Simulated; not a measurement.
# How fast states decay through SrO, part 2 of 2

Aim: the decay constants that govern tunnelling through SrO.

PBE DFT, plane waves, PAW files (the session's first sound run).

So far, decay constant at the filling level, zone centre (Å⁻¹): step 3 (decaying states in the gap, plane (100), k-mesh 6×5×6) 0.315.

## (5) Complex bands, plane (001), k-mesh 6×6×5

Level of this step: PBE DFT, plane waves, PAW files; complex bands by layer matching along the plane's normal.

The same for the (001) plane, at (0, 0) and (0.5, 0), to see how the decay depends on direction.

The input, input.yaml:

```yaml
crystal:
  lattice:
    - [4.2754662656, 0.0, 0.0]
    - [2.1377331328, 3.702662399, 0.0]
    - [0.0, 0.0, 5.15559499]
  atoms:
    - { symbol: Sr, position: [0.3333333333, 0.3333333333, 0.75] }
    - { symbol: Sr, position: [0.6666666667, 0.6666666667, 0.25] }
    - { symbol: O, position: [0.3333333333, 0.3333333333, 0.25] }
    - { symbol: O, position: [0.6666666667, 0.6666666667, 0.75] }
kpoints:
  mp_grid: { grid: [6, 6, 5] }
scf:
  occupations: { method: fixed }
hamiltonian:
  xc: pbe
output:
  eigenvalues: true
  transmission:
    leads: [[0, 0]]
    kpoints: [[0.0, 0.0], [0.5, 0.0]]
    e_range: [-1.0, 3.65]
    de: 0.08
```

Launch:

```
$ dft run input.yaml --threads 2 --pin off --max-ram 4096MiB --backend cpu --events-out ev --progress --plain --runs-dir out
```

Numbers of over 12 decimals in the logs are rounded to 6 here.

What it wrote:

```text
[...]
Crystal: 4 atoms, lattice volume = 81.616 Å³
Basis set: ecut = 420 eV, 1607 PW (Γ)
Bands: 20, of which v1, the nominal top of the filled ones, is band 16 counted from 1 (15 counted from 0)
Symmetry: 24 space group operations
[...]
k-points: 21 of 180
[...]
SCF iter   1: F=—  HF=-8229.052363 eV  |F-HF|=—  |Δ(HF+E_count)|=         —  Δρ=1.04e-3  dr2=9.07e-4  ethr=1.77e-3  ⟨swp⟩=5.8  Hψ=2232  notcnv=0  defer=27
[...]
SCF iter   6: F=-8229.052148 eV  HF=-8229.052148 eV  |F-HF|=6.48e-8  |Δ(HF+E_count)|=   2.97e-6  Δρ=5.90e-6  dr2=4.04e-8  ethr=3.13e-10  ⟨swp⟩=7.2  Hψ=2528  notcnv=0
SCF 1 converged in 6 iterations: F = -8229.052148 eV  dr2 = 4.04e-8
[...]
transmission: 10 of 20 steps passed
transmission: 20 of 20 steps passed
SCF converged after 6 iterations
Free energy (F): -8229.052148 eV
[...]
Internal energy: -8229.052148 eV  (E = F + TS)
E sigma→0 (E₀):  -8229.052148 eV
Fermi energy:    5.985997 eV
[...]
--- Band table (eV; the first three rows and the last of 21) ---
  k-point 0: bands = [... 12 lower, 5.1220, 5.1220, 5.6731, 5.9860, 8.6322, 12.1363, 12.1363, 13.1179]
  k-point 1: bands = [... 12 lower, 5.0681, 5.0681, 5.3599, 5.4782, 9.0236, 12.1942, 12.5273, 12.5273]
  k-point 2: bands = [... 12 lower, 4.9078, 4.9078, 4.9629, 4.9629, 9.8256, 10.8974, 13.4310, 13.4310]
  k-point 20: bands = [... 12 lower, 5.1812, 5.1812, 5.5776, 5.6580, 10.1939, 10.4391, 13.1084, 13.8344]
--- Transmission ---
  basis      : 139 plane waves across, 10 finite elements along
  points     : 2, as listed
[...]
crystal 0  : Sr2O2, at the sites [0, 0], period 5.1556 Å: whole cells are its period
[...]
channels       : 0.000000e0 a spin
[...]
slowest decay  : 0.2471 /Å at (0.0000, 0.0000)
```

The job ended after 43 s (2 threads of Arm Neoverse N1, shared host; peak memory 0.39 GiB; 42 s of CPU time).

Numbers from this step:

- decay constant at the filling level, zone centre: 0.2471 Å⁻¹
- decay constant at the filling level, slowest listed point: 0.2471 Å⁻¹

K parallel (0, 0); values up to 1.5 1/Å, a degenerate pair printed once or twice; energies at which all values exceed this have no row. Im kz of the slowest decaying states against energy, zero at the highest filled level on the SCF mesh:

```tsv
energy (eV)	decay 1 (Å⁻¹)	decay 2 (Å⁻¹)	decay 3 (Å⁻¹)	decay 4 (Å⁻¹)
-1.0000	0.205	1.12	-	-
-0.7600	0.298	0.459	1.09	-
-0.5200	0.476	0.537	1.05	-
-0.2800	0.0738	0.566	0.580	1.02
-0.0400	0.201	0.606	0.625	0.990
0.2800	0.148	0.281	0.627	0.679
0.5200	0.191	0.322	0.636	0.709
0.7600	0.218	0.353	0.641	0.732
1.0000	0.235	0.379	0.642	0.751
1.2400	0.245	0.401	0.641	0.766
1.4800	0.248	0.419	0.638	0.759
1.7200	0.244	0.434	0.632	0.719
1.9600	0.230	0.447	0.625	0.679
2.2800	0.188	0.462	0.613	0.626
2.5200	0.120	0.471	0.589	0.602
2.7600	0.479	0.556	0.590	0.807
3.0000	0.486	0.527	0.576	0.808
3.2400	0.491	0.504	0.560	0.808
3.4800	0.484	0.495	0.543	0.807
```

K parallel (0.5, 0); values up to 1.5 1/Å, a degenerate pair printed once or twice; energies at which all values exceed this have no row. Im kz of the slowest decaying states against energy, zero at the highest filled level on the SCF mesh:

```tsv
energy (eV)	decay 1 (Å⁻¹)	decay 2 (Å⁻¹)	decay 3 (Å⁻¹)	decay 4 (Å⁻¹)
-1.00	0.242	0.398	0.648	1.31
-0.84	0.0356	0.548	0.583	1.29
-0.60	0.262	0.432	0.659	1.26
-0.44	0.166	0.338	0.706	1.24
-0.28	0.0887	0.0968	0.333	0.392
-0.04	0.201	0.202	0.357	0.447
0.12	0.239	0.241	0.423	0.473
0.28	0.267	0.271	0.463	0.492
0.52	0.299	0.306	0.500	0.513
0.68	0.317	0.325	0.515	0.523
0.84	0.331	0.341	0.526	0.530
1.08	0.349	0.361	0.535	0.537
1.24	0.359	0.373	0.538	0.539
1.40	0.368	0.383	0.539	0.539
1.56	0.376	0.392	0.538	0.538
1.80	0.386	0.403	0.533	0.533
1.96	0.392	0.409	0.528	0.529
2.12	0.397	0.415	0.522	0.523
2.36	0.404	0.422	0.511	0.512
2.52	0.408	0.426	0.502	0.503
2.68	0.412	0.429	0.491	0.492
2.92	0.419	0.433	0.470	0.474
3.08	0.430	0.435	0.447	0.461
3.24	0.432	0.435	0.447	0.686
3.48	0.420	0.423	0.434	0.608
3.64	0.405	0.410	0.431	0.554
```

At the listed wavevectors the last open channel is at -0.04 eV and the next at +2.68 eV on the grid. At +1.32 eV, the grid energy nearest the filling level (the middle of the gap on the SCF mesh), the slowest state at the listed wavevectors decays with κ = 0.247 Å⁻¹, its amplitude falling by e over 4.0 Å; the first such run, plane (100), gave 0.315 Å⁻¹.

## (6) Band edges under strain, k-mesh 6×5×6, strain -0.01

This step: PBE DFT, plane waves, PAW files.

The edges again under strain -0.01, with the ions at fixed fractions.

The input, input.yaml:

```yaml
crystal:
  lattice:
    - [4.2327116029, 0.0, 0.0]
    - [0.0, 5.1040390401, 0.0]
    - [2.1163558015, 0.0, 3.665635775]
  atoms:
    - { symbol: Sr, position: [0.3333333333, 0.25, 0.3333333333] }
    - { symbol: Sr, position: [0.6666666667, 0.75, 0.6666666667] }
    - { symbol: O, position: [0.3333333333, 0.75, 0.3333333333] }
    - { symbol: O, position: [0.6666666667, 0.25, 0.6666666667] }
kpoints:
  mp_grid: { grid: [6, 5, 6] }
  band_path: { path: [VBM, CBM], npoints: 30 }
scf:
  occupations: { method: fixed }
hamiltonian:
  xc: pbe
output:
  eigenvalues: true
```

What it wrote:

```text
[...]
Crystal: 4 atoms, lattice volume = 79.192 Å³
Basis set: ecut = 420 eV, 1535 PW (Γ)
Bands: 20, of which v1, the nominal top of the filled ones, is band 16 counted from 1 (15 counted from 0)
Symmetry: 24 space group operations
[...]
k-points: 21 of 180
[...]
SCF iter   1: F=—  HF=-8229.022324 eV  |F-HF|=—  |Δ(HF+E_count)|=         —  Δρ=9.96e-4  dr2=7.12e-4  ethr=1.77e-3  ⟨swp⟩=5.7  Hψ=2248  notcnv=0  defer=26
[...]
SCF iter   6: F=-8229.021223 eV  HF=-8229.021222 eV  |F-HF|=8.98e-8  |Δ(HF+E_count)|=   2.12e-6  Δρ=5.44e-6  dr2=3.56e-8  ethr=3.13e-10  ⟨swp⟩=6.9  Hψ=2449  notcnv=0
SCF 1 converged in 6 iterations: F = -8229.021223 eV  dr2 = 3.56e-8
[...]
NSCF: frozen V_eff on 28 k-points
[...]
SCF converged after 6 iterations
Free energy (F): -8229.021223 eV
[...]
Internal energy: -8229.021223 eV  (E = F + TS)
E sigma→0 (E₀):  -8229.021223 eV
Fermi energy:    6.264916 eV
[...]
--- Band table (eV; the first three rows and the last of 21) ---
  k-point 0: bands = [... 12 lower, 5.3782, 5.3782, 6.0051, 6.2649, 9.0064, 12.4857, 12.4857, 13.5680]
  k-point 1: bands = [... 12 lower, 5.3645, 5.5188, 5.9782, 6.1933, 9.7371, 12.1182, 12.2409, 14.0014]
  k-point 2: bands = [... 12 lower, 5.7498, 5.8192, 5.9357, 6.0483, 10.7558, 11.4940, 11.6056, 13.1795]
  k-point 20: bands = [... 12 lower, 5.4191, 5.4191, 5.8838, 5.9534, 10.5087, 10.7582, 13.4843, 14.2807]
```

It took 9.1 s on 2 threads; peak memory 0.29 GiB; 13 s of CPU time.

Numbers from this step:

```
free energy         : -8229.0212 eV
Fermi energy        : 6.265 eV
gap on the k-mesh   : 2.741 eV
gap on path         : 2.741 eV, by band count; negative where bands overlap
direct gap on path  : 2.741 eV
edge places on path : 0, 0 1/A along the path
```

Levels at VBM (eV): -1.08, -1.08, -0.89, -0.89, -0.26, 0.00, 2.74, 6.22, 6.22, 7.30.

The searched edges give 2.74 eV, as on the mesh.

## (7) Complex bands under strain, strain -0.01

This step: PBE DFT, plane waves, PAW files; complex bands by layer matching along the plane's normal.

The complex bands of the strained cell.

Changes to input.yaml since step 6:

```diff
@@ -12,3 +12,2 @@
   mp_grid: { grid: [6, 5, 6] }
-  band_path: { path: [VBM, CBM], npoints: 30 }
 scf:
@@ -19 +18,6 @@
   eigenvalues: true
+  transmission:
+    leads: [[0, 0]]
+    kpoints: [[0.0, 0.0], [0.5, 0.0]]
+    e_range: [-1.0, 3.74]
+    de: 0.12
```

What it wrote:

```text
[...]
Crystal: 4 atoms, lattice volume = 79.192 Å³
Basis set: ecut = 420 eV, 1535 PW (Γ)
Bands: 20, of which v1, the nominal top of the filled ones, is band 16 counted from 1 (15 counted from 0)
Symmetry: 24 space group operations
[...]
k-points: 21 of 180
[...]
SCF iter   1: F=—  HF=-8229.022324 eV  |F-HF|=—  |Δ(HF+E_count)|=         —  Δρ=9.96e-4  dr2=7.12e-4  ethr=1.77e-3  ⟨swp⟩=5.7  Hψ=2248  notcnv=0  defer=26
[...]
SCF iter   6: F=-8229.021223 eV  HF=-8229.021222 eV  |F-HF|=8.98e-8  |Δ(HF+E_count)|=   2.12e-6  Δρ=5.44e-6  dr2=3.56e-8  ethr=3.13e-10  ⟨swp⟩=6.9  Hψ=2449  notcnv=0
SCF 1 converged in 6 iterations: F = -8229.021223 eV  dr2 = 3.56e-8
[...]
transmission: 8 of 16 steps passed
transmission: 16 of 16 steps passed
SCF converged after 6 iterations
Free energy (F): -8229.021223 eV
[...]
Internal energy: -8229.021223 eV  (E = F + TS)
E sigma→0 (E₀):  -8229.021223 eV
Fermi energy:    6.264916 eV
[...]
--- Band table (eV; the first three rows and the last of 21) ---
  k-point 0: bands = [... 12 lower, 5.3782, 5.3782, 6.0051, 6.2649, 9.0064, 12.4857, 12.4857, 13.5680]
  k-point 1: bands = [... 12 lower, 5.3645, 5.5188, 5.9782, 6.1933, 9.7371, 12.1182, 12.2409, 14.0014]
  k-point 2: bands = [... 12 lower, 5.7498, 5.8192, 5.9357, 6.0483, 10.7558, 11.4940, 11.6056, 13.1795]
  k-point 20: bands = [... 12 lower, 5.4191, 5.4191, 5.8838, 5.9534, 10.5087, 10.7582, 13.4843, 14.2807]
--- Transmission ---
  basis      : 195 plane waves across, 8 finite elements along
  points     : 2, as listed
[...]
crystal 0  : Sr2O2, at the sites [0, 0], period 3.6656 Å: whole cells are its period
[...]
channels       : 0.000000e0 a spin
[...]
slowest decay  : 0.3148 /Å at (0.0000, 0.0000)
```

It took 60 s on 2 threads; peak memory 0.46 GiB.

Numbers from this step:

* level to which the leads are filled: 1.371 eV from the Fermi level
* decay constant at the filling level, zone centre: 0.3148 Å⁻¹
* decay constant at the filling level, slowest listed point: 0.3148 Å⁻¹

K parallel (0, 0); values up to 1.5 1/Å, a degenerate pair printed once or twice; energies at which all values exceed this have no row. Im kz of the slowest decaying states against energy, zero at the highest filled level on the SCF mesh:

```tsv
energy (eV)	decay 1 (Å⁻¹)	decay 2 (Å⁻¹)	decay 3 (Å⁻¹)	decay 4 (Å⁻¹)
-1.00	0.165	0.235	0.240	0.348
-0.76	0.276	0.331	0.392	0.642
-0.64	0.302	0.391	0.467	0.598
-0.40	0.335	0.343	0.452	0.541
-0.28	0.142	0.345	0.467	0.476
-0.04	0.267	0.335	0.357	0.459
0.08	0.277	0.320	0.360	0.390
0.32	0.362	0.395	0.466	0.469
0.44	0.361	0.423	0.468	0.5
0.68	0.355	0.468	0.469	0.550
0.92	0.346	0.468	0.504	0.589
1.04	0.340	0.467	0.519	0.606
1.28	0.324	0.463	0.545	0.627
1.40	0.315	0.460	0.556	0.629
1.64	0.293	0.453	0.575	0.632
1.76	0.280	0.449	0.583	0.633
2.00	0.249	0.439	0.597	0.633
2.24	0.210	0.426	0.609	0.632
2.36	0.185	0.420	0.614	0.631
2.60	0.115	0.404	0.623	0.628
2.72	0.0453	0.396	0.626	0.626
2.96	0.376	0.621	0.621	0.632
3.08	0.365	0.617	0.618	0.627
3.32	0.341	0.586	0.607	0.612
3.44	0.326	0.564	0.601	0.608
3.68	0.293	0.518	0.590	0.601
```

K parallel (0.5, 0); values up to 1.5 1/Å, a degenerate pair printed once or twice; energies at which all values exceed this have no row. Table of Im kz of the slowest decaying states by energy, zero at the highest filled level on the SCF mesh:

```tsv
energy (eV)	decay 1 (Å⁻¹)	decay 2 (Å⁻¹)	decay 3 (Å⁻¹)	decay 4 (Å⁻¹)
-1.00	0.180	0.381	0.766	0.953
-0.64	0.318	0.382	0.633	0.900
-0.28	0.0552	0.101	0.315	0.816
-0.04	0.360	0.503	0.663	1.14
0.32	0.537	0.585	0.712	1.12
0.68	0.606	0.614	0.735	1.11
1.04	0.603	0.646	0.751	1.09
1.40	0.587	0.634	0.771	1.08
1.64	0.571	0.612	0.784	1.07
2.00	0.541	0.575	0.796	1.06
2.36	0.502	0.536	0.782	0.819
2.72	0.453	0.491	0.776	0.822
2.96	0.415	0.457	0.771	0.818
3.32	0.345	0.395	0.762	0.808
3.68	0.249	0.308	0.752	0.790
```

At the listed wavevectors the last open channel is at -0.04 eV and the next at +2.84 eV on the grid. At +1.40 eV, the grid energy nearest the filling level (the middle of the gap on the SCF mesh), the slowest state at the listed wavevectors decays with κ = 0.315 Å⁻¹, its amplitude falling by e over 3.2 Å; the first such run, plane (100), gave 0.315 Å⁻¹.

## (8) Band edges under strain, k-mesh 6×5×6, strain 0.01

This step: PBE DFT, plane waves, PAW files.

The edges again under strain +0.01, with the ions at fixed fractions.

The input, input.yaml:

```yaml
crystal:
  lattice:
    - [4.3182209283, 0.0, 0.0]
    - [0.0, 5.2071509399, 0.0]
    - [2.1591104641, 0.0, 3.739689023]
  atoms:
    - { symbol: Sr, position: [0.3333333333, 0.25, 0.3333333333] }
    - { symbol: Sr, position: [0.6666666667, 0.75, 0.6666666667] }
    - { symbol: O, position: [0.3333333333, 0.75, 0.3333333333] }
    - { symbol: O, position: [0.6666666667, 0.25, 0.6666666667] }
kpoints:
  mp_grid: { grid: [6, 5, 6] }
  band_path: { path: [VBM, CBM], npoints: 30 }
scf:
  occupations: { method: fixed }
hamiltonian:
  xc: pbe
output:
  eigenvalues: true
```

What it wrote:

```text
[...]
Crystal: 4 atoms, lattice volume = 84.089 Å³
Basis set: ecut = 420 eV, 1619 PW (Γ)
Bands: 20, of which v1, the nominal top of the filled ones, is band 16 counted from 1 (15 counted from 0)
Symmetry: 24 space group operations
[...]
k-points: 21 of 180
[...]
SCF iter   1: F=—  HF=-8229.051115 eV  |F-HF|=—  |Δ(HF+E_count)|=         —  Δρ=1.42e-3  dr2=2.18e-3  ethr=1.77e-3  ⟨swp⟩=5.6  Hψ=2229  notcnv=0  defer=28
[...]
SCF iter   6: F=-8229.049934 eV  HF=-8229.049934 eV  |F-HF|=1.65e-7  |Δ(HF+E_count)|=   3.44e-6  Δρ=8.63e-6  dr2=8.26e-8  ethr=3.13e-10  ⟨swp⟩=6.2  Hψ=2475  notcnv=0
SCF 1 converged in 6 iterations: F = -8229.049934 eV  dr2 = 8.26e-8
[...]
SCF converged after 6 iterations
Free energy (F): -8229.049934 eV
[...]
Internal energy: -8229.049934 eV  (E = F + TS)
E sigma→0 (E₀):  -8229.049934 eV
Fermi energy:    5.719900 eV
[...]
--- Band table (eV; the first three rows and the last of 21) ---
  k-point 0: bands = [... 12 lower, 4.8779, 4.8779, 5.3598, 5.7199, 8.2711, 11.7976, 11.7976, 12.6839]
  k-point 1: bands = [... 12 lower, 4.8983, 5.0032, 5.3438, 5.6495, 8.9721, 11.4520, 11.5605, 13.0982]
  k-point 2: bands = [... 12 lower, 5.2062, 5.2925, 5.3281, 5.4993, 10.0229, 10.8472, 10.9679, 12.2408]
  k-point 20: bands = [... 12 lower, 4.9528, 4.9528, 5.2872, 5.3771, 9.8895, 10.1304, 12.7439, 13.4028]
```

The job ended after 8.5 s (2 threads; peak memory 0.3 GiB; 12 s of CPU time).

Numbers from this step:

```
free energy        : -8229.0499 eV
Fermi energy       : 5.720 eV
gap on the k-mesh  : 2.551 eV
gap on path        : 2.551 eV, by band count; negative where bands overlap
direct gap on path : 2.551 eV
```

Levels at VBM (eV): -0.98, -0.98, -0.84, -0.84, -0.36, 0.00, 2.55, 6.08, 6.08, 6.96.

The searched edges give 2.55 eV, as on the mesh.

## (9) Complex bands under strain, strain 0.01

This step: PBE DFT, plane waves, PAW files; complex bands by layer matching along the plane's normal.

The complex bands of the strained cell.

Changes to input.yaml since step 8:

```diff
@@ -12,3 +12,2 @@
   mp_grid: { grid: [6, 5, 6] }
-  band_path: { path: [VBM, CBM], npoints: 30 }
 scf:
@@ -19 +18,6 @@
   eigenvalues: true
+  transmission:
+    leads: [[0, 0]]
+    kpoints: [[0.0, 0.0], [0.5, 0.0]]
+    e_range: [-1.0, 3.55]
+    de: 0.11
```

What it wrote:

```text
[...]
Crystal: 4 atoms, lattice volume = 84.089 Å³
Basis set: ecut = 420 eV, 1619 PW (Γ)
Bands: 20, of which v1, the nominal top of the filled ones, is band 16 counted from 1 (15 counted from 0)
Symmetry: 24 space group operations
[...]
k-points: 21 of 180
[...]
SCF iter   1: F=—  HF=-8229.051115 eV  |F-HF|=—  |Δ(HF+E_count)|=         —  Δρ=1.42e-3  dr2=2.18e-3  ethr=1.77e-3  ⟨swp⟩=5.6  Hψ=2229  notcnv=0  defer=28
[...]
SCF iter   6: F=-8229.049934 eV  HF=-8229.049934 eV  |F-HF|=1.65e-7  |Δ(HF+E_count)|=   3.44e-6  Δρ=8.63e-6  dr2=8.26e-8  ethr=3.13e-10  ⟨swp⟩=6.2  Hψ=2475  notcnv=0
SCF 1 converged in 6 iterations: F = -8229.049934 eV  dr2 = 8.26e-8
[...]
transmission: 8 of 16 steps passed
transmission: 16 of 16 steps passed
SCF converged after 6 iterations
Free energy (F): -8229.049934 eV
[...]
Internal energy: -8229.049934 eV  (E = F + TS)
E sigma→0 (E₀):  -8229.049934 eV
Fermi energy:    5.719900 eV
[...]
--- Band table (eV; the first three rows and the last of 21) ---
  k-point 0: bands = [... 12 lower, 4.8779, 4.8779, 5.3598, 5.7199, 8.2711, 11.7976, 11.7976, 12.6839]
  k-point 1: bands = [... 12 lower, 4.8983, 5.0032, 5.3438, 5.6495, 8.9721, 11.4520, 11.5605, 13.0982]
  k-point 2: bands = [... 12 lower, 5.2062, 5.2925, 5.3281, 5.4993, 10.0229, 10.8472, 10.9679, 12.2408]
  k-point 20: bands = [... 12 lower, 4.9528, 4.9528, 5.2872, 5.3771, 9.8895, 10.1304, 12.7439, 13.4028]
--- Transmission ---
  basis      : 199 plane waves across, 8 finite elements along
  points     : 2, as listed
[...]
crystal 0  : Sr2O2, at the sites [0, 0], period 3.7397 Å: whole cells are its period
[...]
channels       : 0.000000e0 a spin
[...]
slowest decay  : 0.3038 /Å at (0.0000, 0.0000)
```

Elapsed: 58 s, on 2 threads; peak memory 0.47 GiB.

This step gave:

```
level to which the leads are filled                       : 1.276 eV from the Fermi level
decay constant at the filling level, zone centre          : 0.3038 Å⁻¹
decay constant at the filling level, slowest listed point : 0.3038 Å⁻¹
```

K parallel (0, 0); values up to 1.5 1/Å, a degenerate pair printed once or twice; energies at which all values exceed this have no row. Im kz of the slowest decaying states against energy, zero at the highest filled level on the SCF mesh:

```tsv
energy (eV)	decay 1 (Å⁻¹)	decay 2 (Å⁻¹)	decay 3 (Å⁻¹)	decay 4 (Å⁻¹)
-1.00	0.0992	0.263	0.291	0.398
-0.67	0.266	0.384	0.423	0.658
-0.34	0.0493	0.123	0.270	0.321
-0.01	0.285	0.343	0.389	0.461
0.32	0.348	0.405	0.472	0.490
0.65	0.342	0.475	0.476	0.572
0.98	0.327	0.474	0.526	0.623
1.20	0.313	0.470	0.551	0.636
1.53	0.283	0.461	0.581	0.640
1.86	0.241	0.449	0.604	0.639
2.19	0.180	0.432	0.621	0.632
2.52	0.0547	0.411	0.623	0.634
2.85	0.385	0.611	0.627	0.643
3.18	0.353	0.597	0.597	0.617
3.51	0.311	0.535	0.581	0.606
```

K parallel (0, 0). The Re kz of states that move upwards by energy, zero at the highest filled level on the SCF mesh:

```tsv
energy (eV)	channel 1 (Å⁻¹)	channel 2 (Å⁻¹)
-1.00	-0.0886	-
-0.89	0.207	-
-0.67	0.333	0.416
-0.56	0.440	0.514
-0.34	0.651	-
-0.23	-0.576	-
-0.12	-0.377	-
-0.01	-0.0960	-
0.10	-	-
0.21	-	-
0.43	-	-
0.54	-	-
0.76	-	-
0.87	-	-
0.98	-	-
1.20	-	-
1.31	-	-
1.53	-	-
1.64	-	-
1.75	-	-
1.97	-	-
2.08	-	-
2.30	-	-
2.41	-	-
2.63	0.0880	-
2.74	0.138	-
2.85	0.175	-
3.07	0.236	-
3.18	0.263	-
3.40	0.314	-
3.51	0.338	-
```

K parallel (0.5, 0); values up to 1.5 1/Å, a degenerate pair printed once or twice; energies at which all values exceed this have no row. Table of Im kz of the slowest decaying states by energy, zero at the highest filled level on the SCF mesh:

```tsv
energy (eV)	decay 1 (Å⁻¹)	decay 2 (Å⁻¹)	decay 3 (Å⁻¹)	decay 4 (Å⁻¹)
-1.00	0.112	0.489	0.782	0.991
-0.78	0.208	0.381	0.718	0.961
-0.56	0.306	0.357	0.660	0.925
-0.34	0.0962	0.171	0.328	0.880
-0.12	0.300	0.454	0.517	0.813
-0.01	0.412	0.513	0.627	0.745
0.10	0.477	0.548	0.701	1.09
0.32	0.558	0.586	0.723	1.08
0.54	0.603	0.606	0.737	1.08
0.76	0.609	0.634	0.747	1.07
0.98	0.607	0.646	0.756	1.07
1.20	0.600	0.642	0.767	1.06
1.53	0.582	0.616	0.783	1.05
1.75	0.566	0.594	0.790	1.05
1.97	0.546	0.571	0.795	1.04
2.19	0.524	0.547	0.796	1.04
2.41	0.498	0.521	0.791	0.800
2.63	0.468	0.493	0.777	0.808
2.85	0.435	0.462	0.769	0.807
3.07	0.396	0.426	0.761	0.802
3.29	0.351	0.385	0.753	0.794
3.51	0.297	0.333	0.745	0.783
```

At the listed wavevectors the last open channel is at -0.01 eV and the next at +2.63 eV on the grid. At +1.31 eV, the grid energy nearest the filling level (the middle of the gap on the SCF mesh), the slowest state at the listed wavevectors decays with κ = 0.304 Å⁻¹, its amplitude falling by e over 3.3 Å; the first such run, plane (100), gave 0.315 Å⁻¹.

## (10) What came out

```yaml
band_gap: 2.65 eV
least_decay_constant_at_mid_gap_normal_to_100: 0.315 Å⁻¹
least_decay_constant_at_mid_gap_normal_to_001: 0.247 Å⁻¹
least_decay_constant_on_a_mesh_normal_to_100: 0.312 Å⁻¹
least_decay_constant_strain_minus_0p01: 0.315 Å⁻¹
least_decay_constant_strain_plus_0p01: 0.304 Å⁻¹
```

**Reading.** With PBE, the slowest decay at the wavevectors tried is κ = 0.247 Å⁻¹, normal to (001). Through such a film the transmission near mid-gap falls as exp(−2κd), a factor of ten every 4.7 Å. The decay depends on direction: 1.3 times faster normal to (100). A free electron under a barrier of half the gap would need a mass of 0.18 mₑ to decay at this rate. A semilocal functional narrows gaps, so real decay constants are likely larger.

[Logs are printed without paths, hosts, clocks, repeated set-up lines and the standing remarks that a program may print on its own settings, such as how far it seeks lower states.]

[Hosts, paths, dates, database ids (printed as entryN), source tags and the programs' standing remarks are cut or masked in the printed files.]
